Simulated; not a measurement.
# Surface bands of Fe(100), 13 layers

Which states of Fe(100), 13 layers live at the surface?

Main program and level: unnamed code; plane-wave DFT, PBEsol, built-in PAW.

The experiments to compare with:

“Anisotropic work function of elemental crystals” (2019, arxiv:1902.07811) quotes from earlier work for Fe (clean (100) face, a compiled value): work function (clean (100) face, a compiled value) 4.75 eV.

## 1. Set-up

The cell holds 13 atoms: 13 Fe. Cell: a = 2.870 Å, b = 2.870 Å, c = 35.220 Å, α = 90.0°, β = 90.0°, γ = 90.0°. Vacuum lies along c.

## 2. Relaxation

The structure is relaxed first, because levels and dipoles at a surface follow the positions of the outer atoms.

The input, input.yaml:

```yaml
crystal:
  lattice:
    - [2.87, 0.0, 0.0]
    - [0.0, 2.87, 0.0]
    - [0.0, 0.0, 35.22]
  atoms:
    - { symbol: Fe, position: [0.0, 0.0, 0.2555366269], spin: 2.5 }
    - { symbol: Fe, position: [0.5, 0.5, 0.2962805224], spin: 2.5 }
    - { symbol: Fe, position: [0.0, 0.0, 0.3370244179], spin: 2.5 }
    - { symbol: Fe, position: [0.5, 0.5, 0.3777683135], spin: 2.5 }
    - { symbol: Fe, position: [0.0, 0.0, 0.418512209], spin: 2.5 }
    - { symbol: Fe, position: [0.5, 0.5, 0.4592561045], spin: 2.5 }
    - { symbol: Fe, position: [0.0, 0.0, 0.5], spin: 2.5 }
    - { symbol: Fe, position: [0.5, 0.5, 0.5407438955], spin: 2.5 }
    - { symbol: Fe, position: [0.0, 0.0, 0.581487791], spin: 2.5 }
    - { symbol: Fe, position: [0.5, 0.5, 0.6222316865], spin: 2.5 }
    - { symbol: Fe, position: [0.0, 0.0, 0.6629755821], spin: 2.5 }
    - { symbol: Fe, position: [0.5, 0.5, 0.7037194776], spin: 2.5 }
    - { symbol: Fe, position: [0.0, 0.0, 0.7444633731], spin: 2.5 }
magnetization:
  spin_polarized: true
kpoints:
  mp_grid: { grid: [14, 14, 1] }
hamiltonian:
  xc: pbesol
scf:
  occupations: { method: fermi_dirac, width: 0.1 }
  convergence: { dr2_threshold: 1.0e-08 }
efield:
  axis: 3
  dipole_correction: true
  ramp_position: 0.97
  ramp_width: 0.06
relax:
  f_tol: 0.01
  max_steps: 60
  constraints: [{ sites: [3, 4, 5, 6, 7, 8, 9] }]
output:
  write_potential: true
  write_density: true
  volumetric_format: npy
```

Launch:

```
$ dft run input.yaml --threads 4 --pin off --max-ram 12288MiB --backend cpu --events-out ev --progress --plain --runs-dir out
```

Numbers of over 12 decimals in the logs are rounded to 6 here.

Log:

```text
Engine: dft, aarch64-unknown-linux-gnu
Pseudopotentials: kind: paw
Pseudopotential: Fe, paw, valence charge 16, recommended cutoff 420 eV (normal), Fe.paw
Functional definition: PBEsol
  exchange = pbesol_x
  correlation = pbesol_c
Crystal: 13 atoms, lattice volume = 290.104 Å³
Basis set: ecut = 420 eV, 5681 PW (Γ), exchange–correlation on 40×40×480 points (8 copies of the dense FFT grid, shifted against one another)
Bands: 145, of which v1, the nominal top of the filled ones, is band 104 counted from 1 (103 counted from 0)
Symmetry: 8 space group operations
k-points: 36 of 196
Non-local potential: Fe, projectors of the file, l = 0: 3, l = 1: 2, l = 2: 3, l = 3: 1
PAW form: soft (Blöchl's): semilocal exchange-correlation on the pseudo side does not see the compensation charge
PAW frozen core: Fe, regenerated for the run's functional, and the local potential with it (the file was generated under x = pbe(κ = 0.804, μ = 0.219515), c = pbe(β = 0.066725))
PAW one-centre angular grid: Fe, 590 points (default); XC on 64 Gauss nodes
Initial density: superposition of atomic densities (neutral atoms: chi_scale 0, normalization atom)
Starting moments: Σ|m| = 32.5 μB on 13 of 13 sites
Initial wavefunctions: pseudopotential atomic-orbital guess
Functional: x = pbesol(κ = 0.804, μ = 0.123457), c = pbesol(β = 0.046)
SCF iter   1: F=—  HF=-57832.136452 eV  |F-HF|=—  |Δ(HF+E_count)|=         —  Δρ=6.00e-2 (↑3.28e-2 ↓6.00e-2)  dr2=4.97e1  dr2_m=1.57e0  M=30.702 μB ∫|m|=31.073 μB  β_m=1.00  ethr=3.10e-3  p=0.000 e·Å  D=1.46e-13 V/Å  ΔV_dip=-0.00 eV  dr2_dipole=7.03e-7  V_vac-E_F(+/−)=7.86/7.86 eV  ⟨swp⟩=7.8  Hψ=46218  notcnv=0  defer=458
Mixer restart at iter 1: flushing history
efield: sawtooth ramp at fractional position 0.9700 (set: `efield.ramp_position`, or a place that a band, a saddle search or an elastic batch's reference lends), width 0.0600; the density the first Hamiltonian is built on has a dipole p = 0.000 e·Å; the dipole correction subtracts the counter field D = 1.46e-13 V/Å, which shifts the + side's vacuum level by -0.00 eV against the − side's; the planar-averaged density in the ramp window peaks in size at 9.9e-6 e/Å³
preconditioner: auto → LDOS  [metal: Δε(μ)=0.003 eV  Ē_g=6.968 eV  σ=0.100 eV  W_gap=0.01  n_scr=88 (ndim 8)  ℏωp=22.2 eV  f_vac=0.428  D(μ)=14.47/eV (n_scr^D=124)]
spin=Collinear: LDOS preconditioning applied to the charge; magnetization (m = ρ↑ − ρ↓) channel mixes plain (no charge-response kernel on spin).
SCF iter   2: F=—  HF=-57825.092046 eV  |F-HF|=—  |Δ(HF+E_count)|=    7.04e0  Δρ=1.52e-2 (↑1.52e-2 ↓1.38e-2)  dr2=6.92e0  dr2_m=3.30e-1  M=31.060 μB ∫|m|=32.073 μB  β_m=0.33  ethr=3.10e-3  p=-0.000 e·Å  D=-4.85e-6 V/Å  ΔV_dip=0.00 eV  dr2_dipole=2.58e-7  V_vac-E_F(+/−)=5.98/5.98 eV  ⟨swp⟩=3.6  Hψ=23315  notcnv=0  defer=984
density mixer auto → msr1: a metal under ldos (density of states about μ 2.86 of a free-electron gas's, 88 screened modes)
SCF iter   3: F=—  HF=-57828.168543 eV  |F-HF|=—  |Δ(HF+E_count)|=    3.08e0  Δρ=8.74e-3 (↑8.74e-3 ↓6.97e-3)  dr2=9.80e-1  dr2_m=1.07e-1  M=30.970 μB ∫|m|=32.206 μB  β_m=0.44  ethr=3.10e-3  p=-0.000 e·Å  D=-8.59e-6 V/Å  ΔV_dip=0.00 eV  dr2_dipole=1.38e-8  V_vac-E_F(+/−)=4.92/4.92 eV  ⟨swp⟩=2.6  Hψ=13559  notcnv=0  defer=968
SCF iter   4: F=—  HF=-57830.835408 eV  |F-HF|=—  |Δ(HF+E_count)|=    2.67e0  Δρ=4.78e-3 (↑4.78e-3 ↓3.53e-3)  dr2=1.68e-1  dr2_m=3.01e-2  M=31.006 μB ∫|m|=32.371 μB  β_m=0.58  ethr=4.71e-4  p=-0.000 e·Å  D=-8.38e-6 V/Å  ΔV_dip=0.00 eV  dr2_dipole=1.15e-8  V_vac-E_F(+/−)=4.07/4.07 eV  ⟨swp⟩=2.7  Hψ=17285  notcnv=0  defer=964
SCF iter   5: F=—  HF=-57831.420740 eV  |F-HF|=—  |Δ(HF+E_count)|=         —  Δρ=8.01e-3 (↑8.01e-3 ↓3.94e-3)  dr2=1.88e-1  dr2_m=8.13e-2  M=31.447 μB ∫|m|=32.777 μB  β_m=0.58  ethr=8.06e-5  p=-0.000 e·Å  D=-4.23e-6 V/Å  ΔV_dip=0.00 eV  dr2_dipole=1.11e-10  V_vac-E_F(+/−)=4.09/4.09 eV  ⟨swp⟩=2.3  Hψ=18596  notcnv=0  defer=966
SCF iter   6: F=—  HF=-57831.497986 eV  |F-HF|=—  |Δ(HF+E_count)|=   7.72e-2  Δρ=1.50e-3 (↑1.21e-3 ↓1.50e-3)  dr2=7.80e-3  dr2_m=3.06e-3  M=31.412 μB ∫|m|=32.741 μB  β_m=0.61  ethr=8.06e-5  p=-0.000 e·Å  D=-7.09e-7 V/Å  ΔV_dip=0.00 eV  dr2_dipole=2.64e-10  V_vac-E_F(+/−)=3.98/3.98 eV  ⟨swp⟩=2.1  Hψ=16962  notcnv=0  defer=976
SCF iter   7: F=—  HF=-57831.503900 eV  |F-HF|=—  |Δ(HF+E_count)|=   5.91e-3  Δρ=1.49e-3 (↑1.49e-3 ↓4.34e-4)  dr2=4.24e-3  dr2_m=2.08e-3  M=31.398 μB ∫|m|=32.743 μB  β_m=0.53  ethr=3.75e-6  p=-0.000 e·Å  D=-1.14e-6 V/Å  ΔV_dip=0.00 eV  dr2_dipole=2.13e-13  V_vac-E_F(+/−)=3.96/3.96 eV  ⟨swp⟩=3.0  Hψ=21579  notcnv=0  defer=975
SCF iter   8: F=—  HF=-57831.502587 eV  |F-HF|=—  |Δ(HF+E_count)|=   1.31e-3  Δρ=3.79e-4 (↑3.79e-4 ↓2.85e-4)  dr2=1.93e-4  dr2_m=2.44e-4  M=31.393 μB ∫|m|=32.739 μB  β_m=0.55  ethr=2.04e-6  p=-0.000 e·Å  D=-6.87e-7 V/Å  ΔV_dip=0.00 eV  dr2_dipole=2.59e-10  V_vac-E_F(+/−)=3.95/3.95 eV  ⟨swp⟩=2.1  Hψ=15105  notcnv=0  defer=975
SCF iter   9: F=—  HF=-57831.502641 eV  |F-HF|=—  |Δ(HF+E_count)|=   5.40e-5  Δρ=2.00e-4 (↑2.00e-4 ↓1.16e-4)  dr2=5.79e-5  dr2_m=5.21e-5  M=31.395 μB ∫|m|=32.742 μB  β_m=0.71  ethr=9.28e-8  p=-0.000 e·Å  D=-2.95e-7 V/Å  ΔV_dip=0.00 eV  dr2_dipole=1.11e-11  V_vac-E_F(+/−)=3.96/3.96 eV  ⟨swp⟩=3.1  Hψ=19357  notcnv=0  defer=975
SCF iter  10: F=—  HF=-57831.502728 eV  |F-HF|=—  |Δ(HF+E_count)|=   8.73e-5  Δρ=7.55e-5 (↑7.55e-5 ↓6.28e-5)  dr2=3.83e-5  dr2_m=2.51e-6  M=31.398 μB ∫|m|=32.744 μB  β_m=0.63  ethr=2.78e-8  p=-0.000 e·Å  D=-2.06e-8 V/Å  ΔV_dip=0.00 eV  dr2_dipole=1.00e-13  V_vac-E_F(+/−)=3.96/3.96 eV  ⟨swp⟩=2.3  Hψ=18374  notcnv=0  defer=975
SCF iter  11: F=—  HF=-57831.502721 eV  |F-HF|=—  |Δ(HF+E_count)|=   7.73e-6  Δρ=1.66e-5 (↑1.66e-5 ↓1.66e-5)  dr2=1.55e-6  dr2_m=3.39e-7  M=31.399 μB ∫|m|=32.745 μB  β_m=0.64  ethr=1.84e-8  p=-0.000 e·Å  D=-4.48e-8 V/Å  ΔV_dip=0.00 eV  dr2_dipole=2.83e-12  V_vac-E_F(+/−)=3.96/3.96 eV  ⟨swp⟩=2.2  Hψ=16404  notcnv=0  defer=975
SCF iter  12: F=—  HF=-57831.502721 eV  |F-HF|=—  |Δ(HF+E_count)|=   5.47e-7  Δρ=1.20e-5 (↑1.20e-5 ↓4.77e-6)  dr2=1.86e-7  dr2_m=1.53e-7  M=31.399 μB ∫|m|=32.746 μB  β_m=0.67  ethr=7.44e-10  p=-0.000 e·Å  D=-2.09e-8 V/Å  ΔV_dip=0.00 eV  dr2_dipole=8.08e-12  V_vac-E_F(+/−)=3.96/3.96 eV  ⟨swp⟩=3.2  Hψ=19356  notcnv=0  defer=975
[...]
SCF iter   7: F=—  HF=-57831.737205 eV  |F-HF|=—  |Δ(HF+E_count)|=   3.06e-6  Δρ=2.77e-5 (↑2.77e-5 ↓1.20e-5)  dr2=8.77e-6  dr2_m=8.51e-7  M=30.572 μB ∫|m|=31.795 μB  β_m=0.65  ethr=7.15e-9  p=0.000 e·Å  D=5.34e-9 V/Å  ΔV_dip=-0.00 eV  dr2_dipole=4.14e-16  V_vac-E_F(+/−)=4.01/4.01 eV  ⟨swp⟩=1.6  Hψ=11522  notcnv=0  defer=1000
SCF iter   8: F=—  HF=-57831.737207 eV  |F-HF|=—  |Δ(HF+E_count)|=   1.97e-6  Δρ=2.52e-5 (↑2.52e-5 ↓8.72e-6)  dr2=1.44e-6  dr2_m=4.77e-7  M=30.572 μB ∫|m|=31.795 μB  β_m=0.56  ethr=4.22e-9  p=0.000 e·Å  D=1.36e-9 V/Å  ΔV_dip=-0.00 eV  dr2_dipole=4.10e-13  V_vac-E_F(+/−)=4.01/4.01 eV  ⟨swp⟩=2.0  Hψ=13439  notcnv=0  defer=1000
SCF iter   9: F=—  HF=-57831.737207 eV  |F-HF|=—  |Δ(HF+E_count)|=   2.15e-7  Δρ=4.90e-6 (↑4.90e-6 ↓3.00e-6)  dr2=7.42e-8  dr2_m=2.93e-8  M=30.571 μB ∫|m|=31.794 μB  β_m=0.63  ethr=6.92e-10  p=-0.000 e·Å  D=-1.35e-9 V/Å  ΔV_dip=0.00 eV  dr2_dipole=2.68e-13  V_vac-E_F(+/−)=4.01/4.01 eV  ⟨swp⟩=2.4  Hψ=15248  notcnv=0  defer=1000
SCF iter  10: F=—  HF=-57831.737207 eV  |F-HF|=—  |Δ(HF+E_count)|=   7.03e-8  Δρ=3.36e-6 (↑3.36e-6 ↓1.34e-6)  dr2=5.64e-8  dr2_m=1.06e-8  M=30.571 μB ∫|m|=31.795 μB  β_m=0.53  ethr=3.57e-11  p=0.000 e·Å  D=4.09e-10 V/Å  ΔV_dip=-0.00 eV  dr2_dipole=2.02e-13  V_vac-E_F(+/−)=4.01/4.01 eV  ⟨swp⟩=3.0  Hψ=20009  notcnv=0  defer=1000
SCF iter  11: F=—  HF=-57831.737207 eV  |F-HF|=—  |Δ(HF+E_count)|=   6.93e-9  Δρ=1.79e-6 (↑1.79e-6 ↓8.56e-7)  dr2=3.17e-9  dr2_m=4.26e-9  M=30.571 μB ∫|m|=31.795 μB  β_m=0.55  ethr=2.71e-11  p=-0.000 e·Å  D=-4.35e-10 V/Å  ΔV_dip=0.00 eV  dr2_dipole=3.12e-14  V_vac-E_F(+/−)=4.01/4.01 eV  ⟨swp⟩=2.2  Hψ=14596  notcnv=0  defer=1000
SCF iter  12: F=—  HF=-57831.737207 eV  |F-HF|=—  |Δ(HF+E_count)|=   6.73e-9  Δρ=7.79e-7 (↑7.79e-7 ↓5.92e-7)  dr2=1.05e-9  dr2_m=1.08e-9  M=30.571 μB ∫|m|=31.795 μB  β_m=0.73  ethr=1.53e-12  p=-0.000 e·Å  D=-3.22e-10 V/Å  ΔV_dip=0.00 eV  dr2_dipole=6.69e-15  V_vac-E_F(+/−)=4.01/4.01 eV  ⟨swp⟩=3.2  Hψ=20116  notcnv=0  defer=1000
SCF iter  13: F=—  HF=-57831.737207 eV  |F-HF|=—  |Δ(HF+E_count)|=   7.95e-9  Δρ=1.08e-6 (↑8.59e-7 ↓1.08e-6)  dr2=2.08e-8  dr2_m=3.39e-10  M=30.571 μB ∫|m|=31.795 μB  β_m=0.64  ethr=1.00e-12  p=-0.000 e·Å  D=-1.10e-10 V/Å  ΔV_dip=0.00 eV  dr2_dipole=3.02e-14  V_vac-E_F(+/−)=4.01/4.01 eV  ⟨swp⟩=3.3  Hψ=22150  notcnv=0  defer=1000
SCF iter  14: F=-57831.737207 eV  HF=-57831.737207 eV  |F-HF|=1.60e-9  |Δ(HF+E_count)|=   1.45e-9  Δρ=3.50e-7 (↑3.50e-7 ↓2.45e-7)  dr2=2.79e-9  dr2_m=4.30e-11  M=30.571 μB ∫|m|=31.795 μB  ethr=1.00e-12  p=-0.000 e·Å  D=-1.93e-10 V/Å  ΔV_dip=0.00 eV  dr2_dipole=8.61e-15  V_vac-E_F(+/−)=4.01/4.01 eV  ⟨swp⟩=5.9  Hψ=57273  notcnv=0
SCF 4 converged in 14 iterations: F = -57831.737207 eV  dr2 = 2.79e-9
relax step   4: F+E_penalty+E_count = -57831.73720720 eV  Δ(F+E_penalty+E_count) = -1.127e-3 eV  max|allowed force component| = 3.747e-3 eV/Å  Δτ_max = 0.0181 Å  (14 SCF iters, accepted)
NSCF: frozen V_eff on 36 k-points
the band table was solved once a step of the walk had ended and its energy, with any forces and stress, was formed, with the checks that follow a solve (50680 applications of the Hamiltonian). They found nothing against the state; the energy, forces and stress were not computed again (output.eigenvalues in the input reference)
WARN: The output density's exchange-correlation potential varies sharply where the density is thin. Do not read a vacuum level from v_tot or v_xc, or from such a field of the output density. On a cell that repeats whose density bears no net charge and no dipole along the vacuum's axis use v_es (v_loc + v_h of the components); under efield.dipole_correction with no amplitude use v_es + v_field, which holds any externa [...]
SCF converged after 14 iterations
Magnetization: 30.5715 μB (119.2857 up, 88.7143 down)
Absolute magnetization: 31.7955 μB (∫|ρ↑−ρ↓|, with the PAW one-centre terms)
Spin contamination: 0.4610 ħ² per cell (⟨S²⟩ above its minimum at these occupations)
Per-site moments (μB) at R_I (Å): [(2.863143, 0.992103), (2.203408, 0.992103), (2.259343, 1.000400), (2.167976, 1.000400), (2.351041, 1.025266), (2.298864, 1.025266), (2.299958, 1.025266), (2.298864, 1.025266), (2.351041, 1.025266), (2.167976, 1.000400), (2.259343, 1.000400), (2.203408, 0.992103), (2.863143, 0.992103)]
Free energy (F): -57831.737207 eV
Harris-Foulkes:  -57831.737207 eV  (|F-HF|=1.60e-9)
Internal energy: -57831.269911 eV  (E = F + TS)
E sigma→0 (E₀):  -57831.503559 eV
Entropy (-TS):   -0.467296 eV (-35.946 meV/atom)
Fermi energy:    7.494045 eV
Dipole field:    D = 0.000000 V/Å  (p = 0.000000 e·Å, saw-weighted, corrected)
Work function:   Φ+ = 4.0118 eV   Φ− = 4.0118 eV
Levels:          The Fermi level and band energies are counted from a zero that moves with the ramp; work functions are not
--- Per-component energies (eV) ---
  E_band       = -5031.325487
  E_kinetic    = 4546.036471
  E_local      = -677707.550172  (includes V_loc(G=0)·N_el)
  E_nonlocal   = 2872.469172
  E_hartree    = 335547.993502
  E_xc         = -1514.635259
  E_vxc        = -1958.031684  (∫ρ·V_xc dr)
  E_paw        = -17362.509232  (= ΣΔE_a)
  E_vpaw       = -3880.270330  (= ΣTr[D̂ρ^β])
  E_aug_tail   = 0.010648  (compensation charges beyond the density's cutoff)
  E_efield     = 0.000000  (sawtooth field / dipole correction)
  E_vefield    = 0.000000  (∫n·V_field dr)
  E_ewald      = 295784.585337
  E_core_change = 2.329622  (= ΣΔE_core)
  E_smearing   = -0.467296  (= −TS)
  E_closure    = 0.000000  (closes the sum)
  Σ components = -57831.737207   (vs F -57831.737207, Δ=0.00e0)
--- Forces (eV/Å), atoms counted from 1 ---
  atom   1  Fe     0.00000000     0.00000000     0.00036659
  atom   2  Fe     0.00000000     0.00000000    -0.00231633
  atom   3  Fe     0.00000000     0.00000000     0.00374713
  atom   4  Fe     0.00000000     0.00000000     0.64495093
  atom   5  Fe    -0.00000000     0.00000000     0.12933966
  atom   6  Fe     0.00000000     0.00000000     0.02001061
  atom   7  Fe     0.00000000     0.00000000    -0.00000000
  atom   8  Fe    -0.00000000     0.00000000    -0.02001062
  atom   9  Fe     0.00000000     0.00000000    -0.12933965
  atom  10  Fe     0.00000000     0.00000000    -0.64495097
  atom  11  Fe    -0.00000000     0.00000000    -0.00374722
  atom  12  Fe    -0.00000000     0.00000000     0.00231638
  atom  13  Fe     0.00000000     0.00000000    -0.00036653
  max |Σ_I F_I| component: 1.11e-8 eV/Å
--- Band table (eV; the first three rows and the last of 72) ---
  k-point 0 ↑: bands = [... 100 lower, 6.0708, 6.0877, 6.2430, 6.3413, 6.4267, 6.4313, 6.4369, 6.4369, ... 37 higher]
  k-point 1 ↑: bands = [... 100 lower, 6.1218, 6.1381, 6.2613, 6.3495, 6.3838, 6.3934, 6.4479, 6.4537, ... 37 higher]
  k-point 2 ↑: bands = [... 100 lower, 6.1992, 6.2255, 6.2761, 6.2813, 6.3076, 6.3209, 6.4654, 6.4967, ... 37 higher]
  k-point 35 ↓: bands = [... 100 lower, 9.1968, 9.2322, 9.2544, 9.2544, 9.2958, 9.2958, 9.3255, 9.3255, ... 37 higher]
--- Relaxed structure (4 steps of the walk, 4 accepted, 0 SCFs on fresh bases) ---
  F+E_penalty+E_count = -57831.73720720 eV   max|allowed force component| = 3.747e-3 eV/Å
  atoms:
    - { symbol: Fe, position: [0, 0.0, 0.263795] }
    - { symbol: Fe, position: [0.5, 0.5, 0.300443] }
    - { symbol: Fe, position: [0, 0.0, 0.340067] }
    - { symbol: Fe, position: [0.5, 0.5, 0.3777683135] }
    - { symbol: Fe, position: [0.0, 0.0, 0.418512] }
    - { symbol: Fe, position: [0.5, 0.5, 0.459256] }
    - { symbol: Fe, position: [0.0, 0.0, 0.500000] }
    - { symbol: Fe, position: [0.5, 0.5, 0.5407438955] }
    - { symbol: Fe, position: [0.0, 0.0, 0.581487791] }
    - { symbol: Fe, position: [0.5, 0.5, 0.622232] }
    - { symbol: Fe, position: [0, 0.0, 0.659933] }
    - { symbol: Fe, position: [0.5, 0.5, 0.699557] }
    - { symbol: Fe, position: [0, 0.0, 0.736205] }
```

Run time: 13 min. Hardware: 4 threads of Arm Neoverse V1, shared host; peak memory 2.5 GiB.

Step by step:

```csv
step,energy less that of the first step (eV),largest force component (eV/Å)
1,0.0000,0.8241
2,-0.1817,0.4396
3,-0.2334,0.0499
4,-0.2345,0.0037
```

Forces are held to the 8 operations that the run works with; a distortion that breaks them can't arise in this run.

The atoms that moved most (Å):

| atom | dx | dy | dz | length |
| --- | --- | --- | --- | --- |
| Fe13 | 0.000 | 0.000 | -0.291 | 0.291 |
| Fe1 | 0.000 | 0.000 | 0.291 | 0.291 |
| Fe12 | 0.000 | 0.000 | -0.147 | 0.147 |
| Fe2 | 0.000 | 0.000 | 0.147 | 0.147 |
| Fe11 | 0.000 | 0.000 | -0.107 | 0.107 |
| Fe3 | 0.000 | 0.000 | 0.107 | 0.107 |

Final coordinates:

```cif
data_structure
_symmetry_space_group_name_H-M 'P 1'
_symmetry_Int_Tables_number 1
_cell_length_a 2.8700
_cell_length_b 2.8700
_cell_length_c 35.2200
_cell_angle_alpha 90.000
_cell_angle_beta 90.000
_cell_angle_gamma 90.000
_cell_volume 290.10
loop_
_atom_site_label
_atom_site_type_symbol
_atom_site_fract_x
_atom_site_fract_y
_atom_site_fract_z
_atom_site_occupancy
Fe1 Fe 0.00000 0.00000 0.26379 1
Fe2 Fe 0.50000 0.50000 0.30044 1
Fe3 Fe 0.00000 0.00000 0.34007 1
Fe4 Fe 0.50000 0.50000 0.37777 1
Fe5 Fe 0.00000 0.00000 0.41851 1
Fe6 Fe 0.50000 0.50000 0.45926 1
Fe7 Fe 0.00000 0.00000 0.50000 1
Fe8 Fe 0.50000 0.50000 0.54074 1
Fe9 Fe 0.00000 0.00000 0.58149 1
Fe10 Fe 0.50000 0.50000 0.62223 1
Fe11 Fe 0.00000 0.00000 0.65993 1
Fe12 Fe 0.50000 0.50000 0.69956 1
Fe13 Fe 0.00000 0.00000 0.73621 1
```

This step gave:

- energy at zero smearing: -57831.5036 eV
- total moment: 30.57 μB
- work function, upper face: 4.012 eV

Site moment by atom:

| atom | site moment (μB) |
| --- | --- |
| Fe1 | 2.86 |
| Fe2 | 2.20 |
| Fe3 | 2.26 |
| Fe4 | 2.17 |
| Fe5 | 2.35 |
| Fe6 | 2.30 |
| Fe7 | 2.30 |
| Fe8 | 2.30 |
| Fe9 | 2.35 |
| Fe10 | 2.17 |
| Fe11 | 2.26 |
| Fe12 | 2.20 |
| Fe13 | 2.86 |

The relaxation took 4 steps and lowered the energy by 0.23 eV; the largest force on the free atoms ends at 0.0037 eV/Å.

The work function of the upper face is 4.01 eV.

(Continued in part 2 of 3.)

[Logs are printed without paths, hosts, clocks, repeated set-up lines and the standing remarks that a program may print on its own settings, such as how far it seeks lower states.]

[Hosts, paths, dates, database ids (printed as entryN), source tags and the programs' standing remarks are cut or masked in the printed files.]

[Maps of the electrostatic potential energy from the program leave out the sawtooth potential of an applied field or a dipole correction, so their vacuum need not be flat; planar profiles and work functions include it.]
